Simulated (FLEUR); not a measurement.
# Does GdB6 carry moments in FLEUR?, part 2 of 2

Wanted: the moments of GdB6 and the energy gained by spin polarisation.

FLEUR MaX-R8.1; PBE with U = 6 eV on Gd f; all-electron FLAPW, Dirac cores, scalar-relativistic bands.

So far. Step 2 (Start 1: ferro +): After 26 cycles the largest moment stands at 7.05 μB.

### 3. Run 2 (no spin polarisation)

A spinless run shows what the cell costs with no moments; under a U that can hold a penalty on part-filled orbitals beside the lost exchange.

inp.xml

```
<?xml version="1.0" encoding="UTF-8" standalone="no"?>
<fleurInput fleurInputVersion="0.39">
   <comment>
      GdB6
   </comment>
   <calculationSetup>
      <cutoffs Kmax="3.82" Gmax="11.5" GmaxXC="11.5" numbands="0"/>
      <scfLoop itmax="120" minDistance="0.0001" maxIterBroyd="15" imix="Anderson" alpha="0.05" precondParam="0.0" spinf="2.0" sdNocoIR="T"/>
      <coreElectrons ctail="T" frcor="F" kcrel="0" coretail_lmax="0"/>
      <xcFunctional name="pbe" relativisticCorrections="F"/>
      <magnetism jspins="1"/>
      <soc l_soc="F" theta="0.0" phi="0.0" spav="F"/>
      <expertModes spex="0" secvar="F"/>
      <geometryOptimization l_f="F" forcealpha="1.0" forcemix="BFGS" epsdisp="0.00001" epsforce="0.00001"/>
      <ldaU l_linMix="F" mixParam="0.05" spinf="1.0"/>
   </calculationSetup>
   <cell>
      <bzIntegration valenceElectrons="36.0" mode="hist" fermiSmearingEnergy="0.00183747">
         <kPointListSelection listName="default-1"/>
         <xi:include xmlns:xi="http://www.w3.org/2001/XInclude" href="kpts.xml"> </xi:include>
      </bzIntegration>
      <xi:include xmlns:xi="http://www.w3.org/2001/XInclude" href="sym.xml"> </xi:include>
      <bulkLattice scale="1.0">
         <bravaisMatrix>
            <row-1>    7.7705538243551997     0.0000000000000000     0.0000000000000000</row-1>
            <row-2>    0.0000000000000000     7.7705538243551997     0.0000000000000000</row-2>
            <row-3>    0.0000000000000000     0.0000000000000000     7.7705538243551997</row-3>
         </bravaisMatrix>
      </bulkLattice>
   </cell>
   <atomSpecies>
      <species name="Gadolinium (Gd)" element="Gd" atomicNumber="64">
         <mtSphere radius="2.8" gridPoints="925" logIncrement="0.014"/>
         <atomicCutoffs lmax="10" lnonsphr="8"/>
         <electronConfig flipSpins="F">
            <coreConfig>(1s1/2) (2s1/2) (2p1/2) (2p3/2) (3s1/2) (3p1/2) (3p3/2) (4s1/2) (3d3/2) (3d5/2) (4p1/2) (4p3/2) (4d3/2) (4d5/2)</coreConfig>
            <valenceConfig>(5s1/2) (5p1/2) (5p3/2) (6s1/2) (4f5/2) (4f7/2) (5d3/2) (5d5/2)</valenceConfig>
            <stateOccupation state="(4f5/2)" spinUp="1.500000" spinDown="1.500000"/>
            <stateOccupation state="(4f7/2)" spinUp="2.000000" spinDown="2.000000"/>
            <stateOccupation state="(5d3/2)" spinUp="0.200000" spinDown="0.200000"/>
            <stateOccupation state="(5d5/2)" spinUp="0.300000" spinDown="0.300000"/>
         </electronConfig>
         <energyParameters s="6" p="6" d="5" f="4"/>
         <ldaU l="3" U="6.0" J="0.0" l_amf="F"/>
         <lo type="SCLO" l="0" n="5" eDeriv="0"/>
         <lo type="SCLO" l="1" n="5" eDeriv="0"/>
      </species>
      <species name="Boron (B)" element="B" atomicNumber="5">
         <mtSphere radius="1.57" gridPoints="519" logIncrement="0.02"/>
         <atomicCutoffs lmax="6" lnonsphr="4"/>
         <electronConfig flipSpins="F">
            <coreConfig>(1s1/2)</coreConfig>
            <valenceConfig>(2s1/2) (2p1/2) (2p3/2)</valenceConfig>
            <stateOccupation state="(2p1/2)" spinUp="0.166667" spinDown="0.166667"/>
            <stateOccupation state="(2p3/2)" spinUp="0.333333" spinDown="0.333333"/>
         </electronConfig>
         <energyParameters s="2" p="2" d="3" f="4"/>
      </species>
   </atomSpecies>
   <atomGroups>
      <atomGroup species="Gadolinium (Gd)">
         <relPos label="                   1">.0000000000 .0000000000 .0000000000</relPos>
         <force calculate="T" relaxXYZ="TTT"/>
      </atomGroup>
      <atomGroup species="Boron (B)">
         <relPos label="                   2">.2070000000 1.000/2.000 1.000/2.000</relPos>
         <relPos label="                   3">1.000/2.000 .2070000000 1.000/2.000</relPos>
         <relPos label="                   4">-.2070000000 1.000/2.000 1.000/2.000</relPos>
         <relPos label="                   5">1.000/2.000 -.2070000000 1.000/2.000</relPos>
         <relPos label="                   6">1.000/2.000 1.000/2.000 .2070000000</relPos>
         <relPos label="                   7">1.000/2.000 1.000/2.000 -.2070000000</relPos>
         <force calculate="T" relaxXYZ="TTT"/>
      </atomGroup>
   </atomGroups>
   <output dos="F" band="F" slice="F">
      <bandDOS minEnergy="-.5*Htr" maxEnergy="0.5*Htr" sigma="0.015" storeEVData="T"/>
      <plotting iplot="0" polar="F">
         <plot TwoD="T" vec1="  1.0  0.0  0.0" vec2="  0.0  1.0  0.0" vec3="  0.0  0.0  1.0" zero="  0.0  0.0  0.0" file="plot"/>
      </plotting>
      <moessbauerParams electricFieldGradient="F" isomerShift="F" coreHyperfine="F" valenceHyperfine="F"/>
   </output>
</fleurInput>
```

crystal.txt

```
GdB6
&input film=F cartesian=F /
4.11200000000  0.00000000000  0.00000000000
0.00000000000  4.11200000000  0.00000000000
0.00000000000  0.00000000000  4.11200000000
1.8897261246
1.0 1.0 1.0

7
64 0.00000000000  0.00000000000  0.00000000000
5 0.20700000000  0.50000000000  0.50000000000
5 0.50000000000  0.20700000000  0.50000000000
5 0.79300000000  0.50000000000  0.50000000000
5 0.50000000000  0.79300000000  0.50000000000
5 0.50000000000  0.50000000000  0.20700000000
5 0.50000000000  0.50000000000  0.79300000000

&kpt div1=8 div2=8 div3=8 gamma=T /
```

On the command line:

```bash
$ OMP_NUM_THREADS=1 inpgen -f crystal.txt > inpgen.log  # inp.xml is then edited as shown
$ OMP_NUM_THREADS=1 mpirun -n 4 fleur_MPI > fleur.log
```

The log of the run:

```text
[banner, memory and clock lines left out]
Welcome to FLEUR        (www.flapw.de)
      MaX-Release 8.1          (www.max-centre.eu)

 ========== k-point set info ==========
 Selected k-point list: default-1
 k-point list type: mesh
 0 x 0 x 0
 Number of k points: 36

 ------------Calculation Setup---------------------------
 Number of PE/node        :            4
 Number of OMP-threads    :            1
 k-points in parallel     :            4
 pe's per k-point         :            1
 No of k-point loops      :            9
 Eigenvalue solver        :       lapack
 Number of basis functions:          508
 Approximate size of matrices (H+S) per k-point:         0.004 GB
 no density matrix found ... skipping LDA+U
 Reset of history
 Iteration:     1   Distance:      21.12338790 me/bohr^3
 Iteration:     2   Distance:      35.94626698 me/bohr^3
 Iteration:     3   Distance:      39.28316871 me/bohr^3
 Iteration:     4   Distance:      34.46211109 me/bohr^3
 Iteration:     5   Distance:      35.32347037 me/bohr^3
 Iteration:     6   Distance:      24.67138271 me/bohr^3
 Iteration:     7   Distance:      28.07287282 me/bohr^3
 Iteration:     8   Distance:      78.44382089 me/bohr^3
 Iteration:     9   Distance:      33.51011910 me/bohr^3
 Iteration:    10   Distance:      13.85296331 me/bohr^3
 Iteration:    11   Distance:      12.71308722 me/bohr^3
 Iteration:    12   Distance:       3.84424071 me/bohr^3
 Iteration:    13   Distance:       3.86700990 me/bohr^3
 Iteration:    14   Distance:       3.84394341 me/bohr^3
 Iteration:    15   Distance:       1.53451647 me/bohr^3
 Iteration:    16   Distance:       1.29663579 me/bohr^3
 Iteration:    17   Distance:       0.67451348 me/bohr^3
 Iteration:    18   Distance:       0.81360253 me/bohr^3
 Iteration:    19   Distance:       0.19845114 me/bohr^3
 Iteration:    20   Distance:       0.25797478 me/bohr^3
 Iteration:    21   Distance:       0.18761995 me/bohr^3
 Iteration:    22   Distance:       0.05304523 me/bohr^3
 Iteration:    23   Distance:       0.04354267 me/bohr^3
 Iteration:    24   Distance:       0.00367146 me/bohr^3
 Iteration:    25   Distance:       0.00206562 me/bohr^3
 Iteration:    26   Distance:       0.00078099 me/bohr^3
 Iteration:    27   Distance:       0.00012482 me/bohr^3
 Iteration:    28   Distance:       0.00005250 me/bohr^3

 ********************************************************************
 Run finished successfully
 Stop message:
   all done
 ********************************************************************

--- out.xml (last complete iteration) ---
<iteration numberForCurrentRun="   28" overallNumber="   28">
         [... left out ...]
         <bandgap value="0.0004242977" units="eV"/>
         <sumValenceSingleParticleEnergies value="-0.0754595884" units="Htr"/>
         <FermiEnergy value="0.3299896529" units="Htr"/>
         <valenceDensity>
            <mtCharges spin="1">
               <mtCharge atomType="1" total="16.0842902" s="2.0724877" p="5.9073264" d="0.4428457" f="7.6532869"/>
               <mtCharge atomType="2" total="1.6451160" s="0.5290747" p="1.0709640" d="0.0398673" f="0.0045204"/>
            </mtCharges>
            <spinDependentCharge spin="1" total="36.0000000" interstitial="10.0450135" mtSpheres="25.9549865"/>
            <totalCharge value="36.0000000000"/>
         </valenceDensity>
         [... left out ...]
         <totalEnergy value="   -11429.1687404423" units="Htr">
            <sumOfEigenvalues value="    -7005.1533095167">
               <coreElectrons value="-7005.0778499283"/>
               <valenceElectrons value="-0.0754595884"/>
            </sumOfEigenvalues>
            <densityCoulombPotentialIntegral value="-19096.6460356492"/>
            <densityEffectivePotentialIntegral value="-19455.3888793281"/>
            <chargeDenXCDenIntegral value="-274.8995985912"/>
            <FockExchangeEnergyValence value="0.0000000000"/>
            <FockExchangeEnergyCore value="0.0000000000"/>
         [... left out ...]
            <dftUCorrection value="-0.5359123565"/>
            <tkbTimesEntropy value="0.0108329918"/>
            <freeEnergy value="-11429.1795734342"/>
            <extrapolationTo0K value="-11429.1741569383"/>
         </totalEnergy>
         [... left out ...]
         <ldaUDensityMatrixConvergence>
            <distance spin="1" distance="0.000007"/>
         </ldaUDensityMatrixConvergence>
         <densityConvergence units="me/bohr^3">
            <chargeDensity spin="1" distance="0.0000524999"/>
         </densityConvergence>
      </iteration>
```

Elapsed: 26 s, on 4 MPI ranks of Intel Xeon Platinum 8488C (Sapphire Rapids), shared host; peak memory 0.26 GiB.

Numbers from this step:

| Quantity | Value |
| --- | --- |
| free energy | -311003.8198 eV |
| program's band gap on this mesh (in a metal only a level spacing) | 4.24e-4 eV |
| final state | non-magnetic (no spin polarisation) |

It lies 15390 meV a seeded atom over the first start.

### 4. Energies of the orders

Free energies are divided by the number of seeded atoms.

Orders:

| start | final state | typed order kept | energy over the lowest (meV a seeded atom) | largest sphere moment (μB) | net moment (μB a primitive cell) | mesh matched | CPU time (s) |
| --- | --- | --- | --- | --- | --- | --- | --- |
| ferro + | ferromagnetic | yes | 0 | 7.052 | 7.058 | yes | 158.6 |
| no spin polarisation | non-magnetic | - | 15390 | 0 | 0 | yes | 101.3 |

### 5. Results

```json
{
  "lower run": "with moments",
  "largest site spin moment": "7.05 μB",
  "spinless run over the lowest (under a U no clean measure of the moments)": "15390 meV a seeded atom"
}
```

**Reading.** The crystal holds moments, up to 7.05 μB, and the spinless run lies 15390 meV a seeded atom higher. Under a U a spinless run can be left with part-filled orbitals, which the U penalises, or fall into a low-spin state, so its energy is no clean measure of what the moments gain. No antiferromagnetic order was tried, so the session says nothing on how the moments order. The f shell is half filled, so the spin-only picture is fair.

[Logs and program files are shortened in this print: banners, set-up blocks, solver, clock and traceback lines can be left out without a mark of their own.]

[Logs are printed without paths, hosts, clocks, repeated set-up lines and the standing remarks that a program may print on its own settings, such as how far it seeks lower states.]

[Hosts, paths, dates, database ids (printed as entryN), source tags and the programs' standing remarks are cut or masked in the printed files.]

[Where a cell is said to come from a database of computed structures, the database is the Materials Project.]
